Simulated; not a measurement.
## Self-trapping of an added hole in CaF2 (Fm-3m)

Aim: find out whether an added hole stays on one F atom in CaF2 (Fm-3m) by distorting the lattice there, how its energy compares with the band edge, and how the answer depends on the level of theory. The model is a cell of 108 host atoms.

Method: plane-wave PAW DFT, PBE0 form with 0.35 exact exchange; relaxation of all atoms of a supercell at fixed charge in a uniform background.

In doubt: the hybrid run may have settled on a false gap or state (step 2), so the values of those runs are not to be relied on.

## Step 1: The structure

The cell holds 108 atoms: 36 Ca and 72 F. Cell: a = 11.692 Å, b = 11.692 Å, c = 15.590 Å, α = 60.0°, β = 60.0°, γ = 60.0°. It derives from CaF2 (space group Fm-3m). Nearest the centre at fractional (0.417, 0.417, 0.562): F57 at 0.00 Å, Ca91 at 2.59 Å, Ca67 at 2.59 Å, Ca58 at 2.59 Å, Ca55 at 2.59 Å, F53 at 2.76 Å, F20 at 2.76 Å, F44 at 2.76 Å. The cell carries charge +1.

The host's dielectric constants go in as inputs: 2.29 for the electrons alone, 9.61 with the ions, computed on the host (DFPT, PBEsol).

The cell's shortest repeat is 11.7 Å.

The centre named in tables marks the trial (one F atom), and distances without another origin count from it. The distances above are those of the displaced start.

## Step 2: Relaxation with the hole, PBE0 (α = 0.35)

A share of exact exchange removes much of the self-interaction that would spread the carrier over the cell. The share of exact exchange was chosen, not fitted; 1/ε∞ of the host is 0.44. A carrier doesn't trap itself from the perfect lattice, where equivalent sites compete, so the atoms around the trial site start displaced and the spin starts there. The total moment is locked to that of one carrier.

qp1_M1_trap.hrelax_smeared/input.yaml reads:

```yaml
crystal:
  lattice:
    - [0.0, 8.26763871, 8.26763871]
    - [8.26763871, 0.0, 8.26763871]
    - [11.02351828, 11.02351828, 0.0]
  atoms:
    - { symbol: Ca, position: [0.0, 0.0, 0.0] }
    - { symbol: F, position: [0.25, 0.25, 0.1875] }
[... 2 atom lines left out ...]
    - { symbol: F, position: [0.25, 0.25, 0.4375] }
[... 2 atom lines left out ...]
    - { symbol: F, position: [0.25, 0.25, 0.6875] }
[... 2 atom lines left out ...]
    - { symbol: F, position: [0.25, 0.25, 0.9375] }
[... 5 atom lines left out ...]
    - { symbol: F, position: [0.25, 0.583333, 0.4375] }
[... 2 atom lines left out ...]
    - { symbol: F, position: [0.25, 0.583333, 0.6875] }
    - { symbol: F, position: [0.083333, 0.416667, 0.5625] }
    - { symbol: Ca, position: [0.0, 0.333333, 0.75] }
[... 1 atom line left out ...]
    - { symbol: F, position: [0.083333, 0.416667, 0.8125] }
[... 4 atom lines left out ...]
    - { symbol: F, position: [0.25, 0.916667, 0.4375] }
[... 1 atom line left out ...]
    - { symbol: Ca, position: [0.0, 0.666667, 0.5] }
[... 1 atom line left out ...]
    - { symbol: F, position: [0.083333, 0.75, 0.5625] }
    - { symbol: Ca, position: [0.0, 0.666667, 0.75] }
[... 1 atom line left out ...]
    - { symbol: F, position: [0.083333, 0.75, 0.8125] }
[... 4 atom lines left out ...]
    - { symbol: F, position: [0.583333, 0.25, 0.4375] }
[... 2 atom lines left out ...]
    - { symbol: F, position: [0.583333, 0.25, 0.6875] }
    - { symbol: F, position: [0.416667, 0.083333, 0.5625] }
    - { symbol: Ca, position: [0.333333, 0.0, 0.75] }
[... 1 atom line left out ...]
    - { symbol: F, position: [0.416667, 0.083333, 0.8125] }
[... 1 atom line left out ...]
    - { symbol: F, position: [0.583333, 0.583333, 0.1875] }
[... 2 atom lines left out ...]
    - { symbol: F, position: [0.583333, 0.583333, 0.4375] }
    - { symbol: F, position: [0.416667, 0.416667, 0.3125] }
    - { symbol: Ca, position: [0.326379, 0.326379, 0.494784] }
    - { symbol: F, position: [0.583333, 0.583333, 0.6875] }
    - { symbol: F, position: [0.416667, 0.416667, 0.5625], spin: 1.0 }
    - { symbol: Ca, position: [0.326379, 0.326379, 0.765648] }
[... 1 atom line left out ...]
    - { symbol: F, position: [0.416667, 0.416667, 0.8125] }
[... 3 atom lines left out ...]
    - { symbol: Ca, position: [0.333333, 0.666667, 0.25] }
[... 1 atom line left out ...]
    - { symbol: F, position: [0.416667, 0.75, 0.3125] }
    - { symbol: Ca, position: [0.326379, 0.687531, 0.494784] }
    - { symbol: F, position: [0.583333, 0.916667, 0.6875] }
    - { symbol: F, position: [0.416667, 0.75, 0.5625] }
    - { symbol: Ca, position: [0.333333, 0.666667, 0.75] }
[... 6 atom lines left out ...]
    - { symbol: F, position: [0.916667, 0.25, 0.4375] }
[... 1 atom line left out ...]
    - { symbol: Ca, position: [0.666667, 0.0, 0.5] }
[... 1 atom line left out ...]
    - { symbol: F, position: [0.75, 0.083333, 0.5625] }
    - { symbol: Ca, position: [0.666667, 0.0, 0.75] }
[... 5 atom lines left out ...]
    - { symbol: Ca, position: [0.666667, 0.333333, 0.25] }
[... 1 atom line left out ...]
    - { symbol: F, position: [0.75, 0.416667, 0.3125] }
    - { symbol: Ca, position: [0.687531, 0.326379, 0.494784] }
    - { symbol: F, position: [0.916667, 0.583333, 0.6875] }
    - { symbol: F, position: [0.75, 0.416667, 0.5625] }
    - { symbol: Ca, position: [0.666667, 0.333333, 0.75] }
[... 5 atom lines left out ...]
    - { symbol: Ca, position: [0.666667, 0.666667, 0.25] }
[... 1 atom line left out ...]
    - { symbol: F, position: [0.75, 0.75, 0.3125] }
    - { symbol: Ca, position: [0.666667, 0.666667, 0.5] }
[... 4 atom lines left out ...]
    - { symbol: F, position: [0.75, 0.75, 0.8125] }
  host:
    repeats: [3, 3, 4]
    atoms:
      - { symbol: Ca, position: [0.0, 0.0, 0.0] }
      - { symbol: F, position: [0.75, 0.75, 0.75] }
      - { symbol: F, position: [0.25, 0.25, 0.25] }
total_charge: 1
basis:
  ecutwfc: 420
  xc_grid: 2
hamiltonian:
  xc: { preset: pbe0, exx: 0.35 }
kpoints:
  mp_grid: { grid: [1, 1, 1] }
magnetization:
  spin_polarized: true
  initial_magnetization: 1
  spin_locking: { lock_magnetization: hard }
scf:
  occupations: { method: fermi_dirac, width: 0.01 }
  max_iter: 60
output:
  forces: true
  charged_corrections:
    epsilon: 2.29
    static_epsilon: 9.61
    defect_position: [0.416667, 0.416667, 0.5625]
relax:
  f_tol: 0.03
  max_steps: 45
  random_displacement: { amplitude: 0.02, seed: 1342 }
checkpoint:
  write: "../qp1_M1_trap.hrelax_smeared.run"
  compress: false
  write_wavefunctions: true
  write_every: 100000
```

Command:

```console
$ dft run input.yaml --threads 32 --pin off --max-ram 131891MiB --backend cuda --events-out ev --progress --plain --runs-dir out
```

Numbers of over 12 decimals in the logs are rounded to 6 here.

Output:

```text
[... repeated set-up lines and file paths are left out, and long positions are rounded to six places ...]
Engine: dft, aarch64-unknown-linux-gnu
Pseudopotentials: kind: paw
Pseudopotential: Ca, paw, valence charge 10, recommended cutoff 420 eV (normal), Ca.paw
Pseudopotential: F, paw, valence charge 7, recommended cutoff 420 eV (normal), F.paw
Functional definition: unnamed
  parameter a_1 = 0.35
  exchange = (1 - a_1)*pbe_x + a_1*exact_x
  correlation = pbe_c
[...]
Crystal: 108 atoms, lattice volume = 1507.000 Å³
Basis set: ecut = 420 eV, 29567 PW (Γ), exchange–correlation on 160×160×216 points (8 copies of the dense FFT grid, shifted against one another)
Bands: 540, of which v1, the nominal top of the filled ones, is band 432 counted from 1 (431 counted from 0)
Symmetry: 1 space group operations
k-points: 1
Non-local potential: Ca, projectors of the file, l = 0: 3, l = 1: 2, l = 2: 2
Non-local potential: F, projectors of the file, l = 0: 2, l = 1: 2, l = 2: 1
PAW form: soft (Blöchl's): semilocal exchange-correlation on the pseudo side does not see the compensation charge
PAW frozen core: Ca, regenerated for the run's functional, and the local potential with it (the file was generated under x = pbe(κ = 0.804, μ = 0.219515), c = pbe(β = 0.066725))
PAW frozen core: F, regenerated for the run's functional, and the local potential with it (the file was generated under x = pbe(κ = 0.804, μ = 0.219515), c = pbe(β = 0.066725))
PAW one-centre angular grid: Ca, 110 points (default); XC on 64 Gauss nodes
PAW one-centre angular grid: F, 110 points (default); XC on 64 Gauss nodes
Initial density: superposition of atomic densities (chi_scale 0.1, normalization cell, long waves kept (reshape's long-wave potential 0.12 eV rms))
Starting moments: Σ|m| = 1 μB on 1 of 108 sites
Initial wavefunctions: pseudopotential atomic-orbital guess
[...]
Functional: x = pbe(κ = 0.804, μ = 0.219515), c = pbe(β = 0.066725), warm-up for x = 0.65 pbe(κ = 0.804, μ = 0.219515) + 0.35 exact, c = pbe(β = 0.066725)
iter 1 solved again at ethr=4.20e-2 eV; its pass at ethr=1.00e-1 eV (dr2=3.63e2 eV) is discarded
SCF iter   1: F=—  HF=-123945.172617 eV  |Δ(HF+E_count)|=         —  Δρ=7.79e-2 (↑7.75e-2 ↓7.79e-2)  dr2=3.65e2  dr2_m=2.52e-1  M=1.000 μB ∫|m|=1.157 μB  Hψ=6136
preconditioner: auto → none  [insulator: Δε(μ)=0.033 eV  Ē_g=15.607 eV  σ=0.010 eV  W_gap=0.67  n_scr=404 (ndim 8)  ℏωp=26.9 eV  f_vac=0.000  D(μ)=28.92/eV (n_scr^D=170)]
iter 2 solved again at ethr=3.93e-3 eV; its pass at ethr=4.20e-2 eV (dr2=3.39e1 eV) is discarded
SCF iter   2: F=—  HF=-123844.274184 eV  |Δ(HF+E_count)|=    1.01e2  Δρ=2.73e-2 (↑2.05e-2 ↓2.73e-2)  dr2=3.38e1  dr2_m=1.15e0  M=1.000 μB ∫|m|=1.136 μB  Hψ=5712
spin=Collinear: Kerker preconditioning applied to the charge; magnetization (m = ρ↑ − ρ↓) channel mixes plain (no charge-response kernel on spin).
[...]
SCF 1 converged in 46 iterations: F = -123835.548909 eV  dr2 = 6.61e-10
  greatest PAW one-centre occupation: 0.995 electrons in one spin orbital (limit 2), on the Ca atom at site 90 (counted from 0), in its partial waves of l = 0
the semilocal start has a gap of 0.011 eV: under exact exchange another state, often on complex orbitals, can lie lower than the one that it leads to. A single point with scf.lower_state_search: full and scf.eigensolver.gamma_real: false can look for it
[...]
Starting moments: Σ|m| = 1 μB on 1 of 108 sites; this step starts from the density that it was given
[...]
Exchange kernel: α = 0.3500, full range, Wigner–Seitz truncation, v(0) = 4527.6061 eV·Å³, q-mesh 1×1×1, nearest image of the exchange supercell L = 11.69 Å, pair-density grid 48×48×64, without the augmentation charges, whose exchange is taken in its separable [...]
Frozen-core exchange: fock
[...]
SCF 2 converged in 14 iterations: F = -123885.392442 eV  dr2 = 6.46e-9
[...]
hybrid outer 5: dexx = +1.031e-3 eV, tail = 1.15e-6 eV, Δε = 3.23e-3 eV (about 1.16e-3 eV left of the loop's levels), ΔF = 6.20e-3 eV/Å (tail 1.15e-2)
[...]
hybrid outer 1: dexx = +4.278e1 eV, tail = 2.62e-1 eV
[...]
hybrid outer 5: dexx = +4.956e-7 eV, tail = 2.92e-7 eV, Δε = 4.51e-4 eV (about 9.65e-4 eV left of the loop's levels), ΔF = 6.45e-4 eV/Å (tail 2.26e-2)
[...]
hybrid outer 3: dexx = +1.290e-6 eV, tail = 1.90e-7 eV, Δε = 4.39e-4 eV (about 6.07e-4 eV left of the loop's levels), ΔF = 3.95e-2 eV/Å (tail 8.44e-2)
[...]
SCF 20 converged in 5 iterations: F = -123888.143600 eV  dr2 = 2.14e-7
[...]
SCF 23 converged in 3 iterations: F = -123888.054220 eV  dr2 = 1.63e-7
[...]
SCF 26 converged in 5 iterations: F = -123888.290594 eV  dr2 = 1.41e-9
[...]
SCF 29 converged in 2 iterations: F = -123888.351669 eV  dr2 = 1.43e-7
[...]
SCF 32 converged in 3 iterations: F = -123888.361786 eV  dr2 = 1.39e-8
[...]
SCF 35 converged in 4 iterations: F = -123888.362430 eV  dr2 = 4.76e-9
[...]
SCF 38 converged in 3 iterations: F = -123888.367955 eV  dr2 = 3.58e-9
[...]
SCF 41 converged in 3 iterations: F = -123888.368999 eV  dr2 = 3.03e-9
[...]
SCF 43 converged in 9 iterations: F = -123888.373110 eV  dr2 = 1.19e-10
[...]
hybrid outer 2: dexx = +1.524e-5 eV, tail = 1.85e-7 eV, Δε = 6.53e-3 eV (about 1.66e-4 eV left of the loop's levels), ΔF = 7.30e-2 eV/Å (tail 4.34e-2)
[...]
SCF iter   1: F=—  HF=-123888.373111 eV  |Δ(HF+E_count)|=         —  Δρ=7.75e-7 (↑7.69e-7 ↓7.75e-7)  dr2=1.72e-8  dr2_m=9.28e-11  M=1.000 μB ∫|m|=1.149 μB  Hψ=5250  reapply=2
[...]
SCF iter   2: F=-123888.373111 eV  HF=-123888.373111 eV  |Δ(HF+E_count)|=   1.00e-9  Δρ=5.69e-7 (↑5.56e-7 ↓5.69e-7)  dr2=8.64e-9  dr2_m=8.70e-11  M=1.000 μB ∫|m|=1.149 μB sched 1.89e-12)  Hψ=1975
SCF 44 converged in 2 iterations: F = -123888.373111 eV  dr2 = 8.64e-9
[...]
hybrid outer 3: dexx = +6.569e-9 eV, tail = 1.96e-8 eV, Δε = 2.95e-5 eV (about 1.29e-5 eV left of the loop's levels), ΔF = 2.47e-3 eV/Å (tail 1.59e-3)
[...]
relax step  12: F+E_penalty+E_count = -123888.37311098 eV  Δ(F+E_penalty+E_count) = -4.112e-3 eV  max|allowed force component| = 1.150e-2 eV/Å  Δτ_max = 0.0075 Å  (16 SCF iters, accepted)
hybrid SCF converged: 3 outer / 16 inner (+0 warm-up), last move |dexx| = 6.57e-9 eV, tail = 1.96e-8 eV
Magnetization: 1.0000 μB (432.0000 up, 431.0000 down)
Absolute magnetization: 1.1525 μB (∫|ρ↑−ρ↓|, with the PAW one-centre terms)
Spin contamination: 0.0080 ħ² per cell (⟨S²⟩ above its minimum at these occupations)
Per-site moments (μB) at R_I (Å): [(-1.5382993279825098e-7, 0.978147), (-9.989286908658133e-7, 0.976456), (4.185201550286984e-6, 0.975078), [... 6 left out ...]
Free energy (F): -123888.373111 eV
Harris-Foulkes:  -123888.373111 eV  (|F-HF|=6.61e-9)
Internal energy: -123888.373111 eV  (E = F + TS)
E sigma→0 (E₀):  -123888.373111 eV
Fermi energy:    2.642548 (↑ 5.720077, ↓ 2.639096) eV
--- Per-component energies (eV) ---
  E_band       = -10146.745514
  E_kinetic    = 25115.797867
  E_local      = -65390.075256  (includes V_loc(G=0)·N_el)
  E_nonlocal   = 7415.494340
  E_hartree    = 23379.270384
  E_xc         = -7295.551908
  E_vxc        = -9232.344345  (∫ρ·V_xc dr)
  E_exx        = -4657.915129  (= α·E_x^exact, valence–valence)
  E_paw        = -44228.305870  (= ΣΔE_a)
  E_vpaw       = -5498.475033  (= ΣTr[D̂ρ^β])
  E_aug_tail   = 0.146429  (compensation charges beyond the density's cutoff)
  E_ewald      = -58217.097809
  E_core_change = -10.136159  (= ΣΔE_core)
  E_smearing   = -0.000000  (= −TS)
  E_closure    = 0.000000  (closes the sum)
  E_deformation_potential = 14.667316  (in the stress; not in F)
  Σ components = -123888.373111   (vs F -123888.373111, Δ=1.46e-11)
--- Forces (eV/Å), atoms counted from 1 ---
  atom   1  Ca    -0.00031740    -0.00012020     0.00035702
  atom   2  F      0.00157765     0.00158534    -0.00314651
  [... 4 atoms left out ...]
  [... 102 more lines of this table ...]
  max |Σ_I F_I| component: 4.99e-5 eV/Å
--- Charged-cell corrections in eV (Makov–Payne, q = +1.000 e, ε = 9.610) ---
  F (periodic)     = -123888.373111  (uncorrected; the corrections below are reported, never added to it)
  E_corr1          = +0.185738  (monopole, q²α_M/2εL)
  F Makov-Payne    = -123888.187373  (F + E_corr1; no measured alignment; for a localised charge, not one spread in a band: unchecked)
  no potential alignment in this run, which stands beside a crystal: run the host's input off dft write-host-input, and read the two finished runs by dft place-levels (neither reads a slab, a wire or a sheet, whose cell leaves a vacuum)
--- Band table (eV) ---
  k-point 0 ↑: bands = ["-38.8385", "-38.8374", "-38.7998", "-38.7986", "-38.7895", "-38.7865", "-38.7473", "-38.7452", "-38.7420", [... rest cut ...]
  k-point 0 ↓: bands = ["-38.8384", "-38.8373", "-38.8003", "-38.7986", "-38.7924", "-38.7905", "-38.7473", "-38.7452", "-38.7420", [... rest cut ...]
  guard bands above this table: 50 of the run's 540 bands. The solve was not asked for them (output.publish_guard_bands: true or output.eigenvalues: true publishes all)
--- Relaxed structure (12 steps of the walk, 11 accepted, 0 SCFs on fresh bases) ---
  F+E_penalty+E_count = -123888.37311098 eV   max|allowed force component| = 1.150e-2 eV/Å
  atoms:
    - { symbol: Ca, position: [9.40165379345461e-6, 0.000110, -9.259573437892288e-5] }
    - { symbol: F, position: [0.250331, 0.250431, 0.187258] }
    [... 4 atoms left out ...]
  [... 102 more lines of this table ...]
```

Elapsed: 2.6 min, on 1 × NVIDIA GB200 with 32 threads of Arm Neoverse V2, shared host; peak memory 2.7 GiB.

Step by step:

| step | energy less that of the first step (eV) | largest force component (eV/Å) |
| --- | --- | --- |
| 1 | 0.0000 | 0.8262 |
| 2 | -0.5315 | 0.6253 |
| 3 | -0.7647 | 0.4782 |
| 4 | -1.0104 | 0.4817 |
| 5 | -0.9210 | 2.6786 |
| 6 | -1.1574 | 0.4186 |
| 7 | -1.2185 | 0.2026 |
| 8 | -1.2286 | 0.2248 |
| 9 | -1.2292 | 0.1347 |
| 10 | -1.2348 | 0.1059 |
| 11 | -1.2358 | 0.0541 |
| 12 | -1.2399 | 0.0115 |

Relaxation step 5 was tried and not accepted.

The atoms that moved most (Å, from the sites as typed, ahead of the random displacement):

```csv
atom,dx,dy,dz,length
F53,0.000,0.000,-0.425,0.425
F57,0.001,0.001,0.422,0.422
F102,-0.001,-0.001,-0.267,0.267
F8,0.001,0.001,0.265,0.265
Ca67,0.047,-0.047,-0.115,0.133
Ca91,-0.047,0.047,-0.115,0.133
Ca100,-0.083,-0.083,0.048,0.127
Ca103,0.074,0.073,0.029,0.108
```

The moves above count from the input, in which the atoms at the trial site were already displaced.

Neighbours of the ideal centre at the end:

```
atom  distance (Å)
 F57         0.423
 F53         2.331
  F8         2.490
Ca55         2.490
Ca58         2.509
Ca91         2.577
Ca67         2.578
 F41         2.709
 F17         2.710
 F44         2.711
 F20         2.711
```

Among the atoms that came to bonding distance: F53–F57 1.91 Å (from 2.76).

Largest moments: 0.48 μB on F53, 0.48 μB on F57 and 0.01 μB on F8. The sizes of the moments in the atoms' spheres add to about 1.0 μB, shared by 2.1 atoms in effect, 99 % of it within 3.2 Å of the largest: the carrier is localised at or next to the trial site.

## Step 3: The states that it is compared with

Its energy has a meaning only beside the cell without the carrier and the carrier left in the undistorted cell, under the same functional.

Times on 1 × NVIDIA GB200 with 32 threads of Arm Neoverse V2, shared host:

```csv
charge,start,kind,largest moment on one atom (μB),time
0,ideal sites,relaxation,-,8.5 s
+1,ideal sites,"single point, state in doubt",0.01,20 s
```

Distances from F53, which holds the largest moment, without and with the hole:

| atom | without (Å) | with (Å) | change (Å) |
| --- | --- | --- | --- |
| F57 | 2.76 | 1.91 | -0.85 |
| Ca67 | 2.39 | 2.38 | -0.01 |
| Ca91 | 2.39 | 2.38 | -0.01 |
| Ca100 | 2.39 | 2.77 | 0.38 |
| Ca103 | 2.39 | 2.75 | 0.36 |

The hole binds F53 and F57 into a pair, 2.76 Å apart without it and 1.91 Å with it.

(Continued in part 2 of 2.)

[Logs are printed without paths, hosts, clocks, repeated set-up lines and the standing remarks that a program may print on its own settings, such as how far it seeks lower states.]

[Hosts, paths, dates, database ids (printed as entryN), source tags and the programs' standing remarks are cut or masked in the printed files.]

[For some hosts the program warned that the k-mesh of the response run may be too coarse for force constants and the static dielectric constant; such warnings are not shown here.]
